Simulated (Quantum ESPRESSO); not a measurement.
## GaN (P6_3mc): zone-centre phonons

Aim: the zone-centre modes of GaN (P6_3mc).

Calculated with Quantum ESPRESSO 7.5; DFT LDA, scalar-relativistic, plane waves, GBRV ultrasoft pseudopotentials.

The database entry behind the starting cell differs from later determinations by our own check (about 0.3 % short, ideal inner coordinate), so it need not match the best structure at ambient conditions.

## Step 1: The structure

It takes space group P6_3mc (No. 186, hexagonal). The conventional cell has a = 3.180 Å, b = 3.180 Å, c = 5.166 Å, α = 90.00°, β = 90.00°, γ = 120.00°. Nearest to Ga lie 4 N at 1.94 to 1.95 Å. Nearest to N lie 4 Ga at 1.94 to 1.95 Å. Farther neighbours and most contacts between anions are not listed.

Structure file:

```cif
data_structure
_symmetry_space_group_name_H-M 'P6_3mc'
_symmetry_Int_Tables_number 186
_cell_length_a 3.1800
_cell_length_b 3.1800
_cell_length_c 5.1660
_cell_angle_alpha 90.000
_cell_angle_beta 90.000
_cell_angle_gamma 120.000
_cell_volume 45.24
loop_
_atom_site_label
_atom_site_type_symbol
_atom_site_symmetry_multiplicity
_atom_site_Wyckoff_symbol
_atom_site_fract_x
_atom_site_fract_y
_atom_site_fract_z
_atom_site_occupancy
Ga1 Ga 2 b 0.33333 0.66667 0.00000 1
N1 N 2 b 0.33333 0.66667 0.37500 1
```

## Step 2: A first look

A cheap run with smearing and empty bands tells whether the crystal has a gap, which decides between fixed occupations and smearing later on.

The input, probe.in:

```
&control
   calculation = 'scf'
   prefix = 'x'
   outdir = './tmp'
   pseudo_dir = './pseudo'
   tprnfor = .true.
   tstress = .true.
   verbosity = 'high'
/
&system
   ibrav = 4
   celldm(1) = 6.00932908
   celldm(3) = 1.6245283
   nat = 4
   ntyp = 2
   ecutwfc = 50.0
   ecutrho = 400.0
   occupations = 'smearing'
   smearing = 'gaussian'
   degauss = 0.01
/
&electrons
   conv_thr = 1.0d-07
   mixing_beta = 0.7
   electron_maxstep = 100
/
ATOMIC_SPECIES
 Ga     69.7230  Ga.upf
 N      14.0070  N.upf
ATOMIC_POSITIONS crystal
 Ga     0.333333330   0.666666670   0.000000000
 Ga     0.666666670   0.333333330   0.500000000
 N      0.333333330   0.666666670   0.375000000
 N      0.666666670   0.333333330   0.875000000
K_POINTS automatic
 6 6 4 0 0 0
```

Command:

```bash
$ OMP_NUM_THREADS=1 mpirun -n 4 pw.x -nk 4 -in probe.in > probe.out
```

Log:

```text
[banners, grids, parts of the stress and lines that vanish by symmetry left out]
Program PWSCF v.7.5
     bravais-lattice index     =            4
     lattice parameter (alat)  =       6.0093  a.u.
[...]
kinetic-energy cutoff     =      50.0000  Ry
     charge density cutoff     =     400.0000  Ry
     scf convergence threshold =      1.0E-07
[...]
Exchange-correlation= SLA  PZ   NOGX NOGC
                           (   1   1   0   0   0   0   0)
[...]
12 Sym. Ops. (no inversion) found ( 6 have fractional translation)
[...]
(     0          1          0      )
                  (     0          0          1      )
[...]
(  0.0000000  1.0000000  0.0000000 )
                  (  0.0000000  0.0000000  1.0000000 )
[...]
(     0         -1          0      )       (  0.0000000 )
[...]
(     0          0          1      )
[...]
( -0.8660254 -0.5000000  0.0000000 )
                  (  0.0000000  0.0000000  1.0000000 )
[...]
number of k points=    21  Gaussian smearing, width (Ry)=  0.0100
[...]
End of self-consistent calculation
[...]
the Fermi energy is    11.6779 ev
!    total energy              =    -870.43314214 Ry
[...]
convergence has been achieved in   9 iterations
[...]
atom    1 type  1   force =    -0.00000000   -0.00000000   -0.00491641
     atom    2 type  1   force =     0.00000000    0.00000000   -0.00491641
     atom    3 type  2   force =     0.00000000    0.00000000    0.00491641
     atom    4 type  2   force =     0.00000000    0.00000000    0.00491641
[...]
Total force =     0.009833     Total SCF correction =     0.000006
[...]
total   stress  (Ry/bohr**3)                   (kbar)     P=      -38.33
[...]
XML data file, charge density, pseudopotentials, collected wavefunctions

   JOB DONE.
```

The job ended after 7.4 s (4 MPI ranks of Arm Neoverse V1, shared host).

Numbers from this step:

```yaml
volume_per_atom: 11.31 Å³
pressure: -3.833 GPa
gap_on_the_k_mesh: 1.981 eV
```

A gap of 2.0 eV opens on this mesh, so the crystal is taken as an insulator; the start stands at -3.8 GPa.

## Step 3: Relaxation

The relaxation runs at a cutoff a fifth above that of the response, since stress converges more slowly with the basis than frequencies do. Forces and stress are brought to rest with tight thresholds.

The input, relax.in:

```
&control
   calculation = 'vc-relax'
   prefix = 'x'
   outdir = './tmp'
   pseudo_dir = './pseudo'
   tprnfor = .true.
   tstress = .true.
   forc_conv_thr = 2.0d-05
   etot_conv_thr = 1.0d-07
   nstep = 40
/
&system
   ibrav = 4
   celldm(1) = 6.00932908
   celldm(3) = 1.6245283
   nat = 4
   ntyp = 2
   ecutwfc = 60
   ecutrho = 480.0
   occupations = 'fixed'
   nbnd = 26
/
&electrons
   conv_thr = 1.0d-11
   mixing_beta = 0.7
   electron_maxstep = 100
/
&ions
/
&cell
   press_conv_thr = 0.2
/
ATOMIC_SPECIES
 Ga     69.7230  Ga.upf
 N      14.0070  N.upf
ATOMIC_POSITIONS crystal
 Ga     0.333333330   0.666666670   0.000000000
 Ga     0.666666670   0.333333330   0.500000000
 N      0.333333330   0.666666670   0.375000000
 N      0.666666670   0.333333330   0.875000000
K_POINTS automatic
 9 9 6 0 0 0
```

Command:

```bash
$ OMP_NUM_THREADS=1 mpirun -n 4 pw.x -nk 4 -in relax.in > relax.out
```

Log:

```text
[banners, grids, parts of the stress and lines that vanish by symmetry left out]
[banner, memory and clock lines left out]
Program PWSCF v.7.5

[...]
kinetic-energy cutoff     =      60.0000  Ry
     charge density cutoff     =     480.0000  Ry
     scf convergence threshold =      1.0E-11
[...]
energy convergence thresh.=      1.0E-07
     force convergence thresh. =      2.0E-05
     press convergence thresh. =      2.0E-01
     Exchange-correlation= SLA  PZ   NOGX NOGC
                           (   1   1   0   0   0   0   0)
[...]
12 Sym. Ops. (no inversion) found ( 6 have fractional translation)
[...]
number of k points=    48
[...]
End of self-consistent calculation
[...]
highest occupied, lowest unoccupied level (ev):    10.6835   12.6665
!    total energy              =    -870.43484822 Ry
[...]
convergence has been achieved in  14 iterations
[...]
atom    1 type  1   force =     0.00000000   -0.00000000   -0.00492288
     atom    2 type  1   force =     0.00000000    0.00000000   -0.00492288
     atom    3 type  2   force =     0.00000000    0.00000000    0.00492288
     atom    4 type  2   force =     0.00000000    0.00000000    0.00492288
     Total force =     0.009846     Total SCF correction =     0.000001
[...]
total   stress  (Ry/bohr**3)                   (kbar)     P=      -37.60
[...]
number of bfgs steps    =   0
[...]
CELL_PARAMETERS (alat=  6.00932908)
[...]
ATOMIC_POSITIONS (crystal)
Ga               0.3333333300        0.6666666700       -0.0005042732
Ga               0.6666666700        0.3333333300        0.4994957268
N                0.3333333300        0.6666666700        0.3755042732
N                0.6666666700        0.3333333300        0.8755042732
[...]
New effective cutoffs (rho, wfc):  486.24   60.92
[...]
End of self-consistent calculation
[...]
highest occupied, lowest unoccupied level (ev):    11.0046   13.1141
!    total energy              =    -870.43572453 Ry
[...]
convergence has been achieved in   8 iterations
[...]
atom    1 type  1   force =     0.00000000    0.00000000   -0.00090309
     atom    2 type  1   force =    -0.00000000   -0.00000000   -0.00090309
     atom    3 type  2   force =    -0.00000000   -0.00000000    0.00090309
     atom    4 type  2   force =    -0.00000000   -0.00000000    0.00090309
     Total force =     0.001806     Total SCF correction =     0.000004
[...]
number of bfgs steps    =   4
[...]
New effective cutoffs (rho, wfc):  486.35   60.93
[...]
highest occupied, lowest unoccupied level (ev):    11.0081   13.1222
!    total energy              =    -870.43572696 Ry
[...]
convergence has been achieved in   5 iterations
[...]
Total force =     0.000027     Total SCF correction =     0.000001
[...]
total   stress  (Ry/bohr**3)                   (kbar)     P=        0.01
[...]
number of bfgs steps    =   5
[...]
resetting bfgs history
[...]
New effective cutoffs (rho, wfc):  486.35   60.93
[...]
End of self-consistent calculation
[...]
highest occupied, lowest unoccupied level (ev):    11.0082   13.1218
!    total energy              =    -870.43572692 Ry
[...]
convergence has been achieved in   6 iterations
[...]
atom    1 type  1   force =    -0.00000000    0.00000000   -0.00006890
     atom    2 type  1   force =    -0.00000000   -0.00000000   -0.00006890
     atom    3 type  2   force =     0.00000000    0.00000000    0.00006890
     atom    4 type  2   force =     0.00000000    0.00000000    0.00006890
     Total force =     0.000138     Total SCF correction =     0.000001
[...]
total   stress  (Ry/bohr**3)                   (kbar)     P=       -0.01
[...]
number of bfgs steps    =   5
[...]
resetting bfgs history
     Message from routine bfgs:
[...]
CELL_PARAMETERS (alat=  6.00932908)
[...]
ATOMIC_POSITIONS (crystal)
[...]
New effective cutoffs (rho, wfc):  486.35   60.93
[...]
End of self-consistent calculation
[...]
highest occupied, lowest unoccupied level (ev):    11.0082   13.1218
!    total energy              =    -870.43572692 Ry
[...]
convergence has been achieved in   2 iterations
[...]
atom    1 type  1   force =     0.00000000    0.00000000   -0.00006897
     atom    2 type  1   force =     0.00000000    0.00000000   -0.00006897
     atom    3 type  2   force =     0.00000000    0.00000000    0.00006897
     atom    4 type  2   force =    -0.00000000   -0.00000000    0.00006897
     Total force =     0.000138     Total SCF correction =     0.000000
[...]
total   stress  (Ry/bohr**3)                   (kbar)     P=       -0.01
[...]
Message from routine bfgs:
[...]
bfgs failed after   9 scf cycles and   5 bfgs steps, convergence not achieved
[...]
End of BFGS Geometry Optimization
     Final enthalpy           =    -870.4357269206 Ry
     File ./tmp/x.bfgs deleted, as requested
[...]
CELL_PARAMETERS (alat=  6.00932908)
[...]
ATOMIC_POSITIONS (crystal)
[...]
N                0.3333333300        0.6666666700        0.3756679330
N                0.6666666700        0.3333333300        0.8756679330
[...]
XML data file, charge density, pseudopotentials, collected wavefunctions
```

It took 94 s on 4 MPI ranks.

The run stopped without converging: the BFGS search stopped short of its thresholds.

Forces and stress had fallen to the noise beside the minimum, so the last cell was taken on.

Over 9 steps the volume went from 11.31 to 11.09 Å³ an atom and the energy fell by 2.99 meV an atom.

## Step 4: Self-consistent run for the response

Perturbation theory inherits every error of the wavefunctions, so the threshold is set near the limit of the arithmetic. With a gap, occupations are fixed, which also allows the response to an electric field.

The input, scf.in:

```
&control
   calculation = 'scf'
   prefix = 'x'
   outdir = './tmp'
   pseudo_dir = './pseudo'
   tprnfor = .true.
   tstress = .true.
/
&system
   ibrav = 4
   celldm(1) = 5.96289016
   celldm(3) = 1.63059948
   nat = 4
   ntyp = 2
   ecutwfc = 50.0
   ecutrho = 400.0
   occupations = 'fixed'
   nbnd = 26
/
&electrons
   conv_thr = 1.0d-12
   mixing_beta = 0.7
   electron_maxstep = 100
/
ATOMIC_SPECIES
 Ga     69.7230  Ga.upf
 N      14.0070  N.upf
ATOMIC_POSITIONS crystal
 Ga     0.333333333   0.666666667  -0.000667933
 Ga     0.666666667   0.333333333   0.499332067
 N      0.333333333   0.666666667   0.375667933
 N      0.666666667   0.333333333   0.875667933
K_POINTS automatic
 9 9 6 0 0 0
```

Command:

```bash
$ OMP_NUM_THREADS=1 mpirun -n 4 pw.x -nk 4 -in scf.in > scf.out
```

Log:

```text
[banners, grids, parts of the stress and lines that vanish by symmetry left out]
[banner, memory and clock lines left out]
Program PWSCF v.7.5

[...]
kinetic-energy cutoff     =      50.0000  Ry
     charge density cutoff     =     400.0000  Ry
     scf convergence threshold =      1.0E-12
[...]
Exchange-correlation= SLA  PZ   NOGX NOGC
                           (   1   1   0   0   0   0   0)
[...]
12 Sym. Ops. (no inversion) found ( 6 have fractional translation)
[...]
number of k points=    48
[...]
End of self-consistent calculation
[...]
highest occupied, lowest unoccupied level (ev):    11.0085   13.1216
!    total energy              =    -870.43425092 Ry
[...]
convergence has been achieved in  15 iterations
[...]
atom    1 type  1   force =    -0.00000000   -0.00000000   -0.00007146
     atom    2 type  1   force =     0.00000000    0.00000000   -0.00007146
     atom    3 type  2   force =     0.00000000    0.00000000    0.00007146
     atom    4 type  2   force =     0.00000000    0.00000000    0.00007146
     Total force =     0.000143     Total SCF correction =     0.000000
[...]
total   stress  (Ry/bohr**3)                   (kbar)     P=       -1.65
[...]
XML data file, charge density, pseudopotentials, collected wavefunctions
```

It took 18 s on 4 MPI ranks.

Numbers from this step:

```yaml
volume_per_atom: 11.09 Å³
pressure: -0.1653 GPa
gap_on_the_k_mesh: 2.113 eV
```

The cell stands at -0.17 GPa, close enough for phonons.

(Part 1 of 3 ends here.)

[Host names and launcher messages were left out of these logs when they were recorded.]

[Logs are printed without paths, hosts, clocks, repeated set-up lines and the standing remarks that a program may print on its own settings, such as how far it seeks lower states.]

[Hosts, paths, dates, database ids (printed as entryN), source tags and the programs' standing remarks are cut or masked in the printed files.]
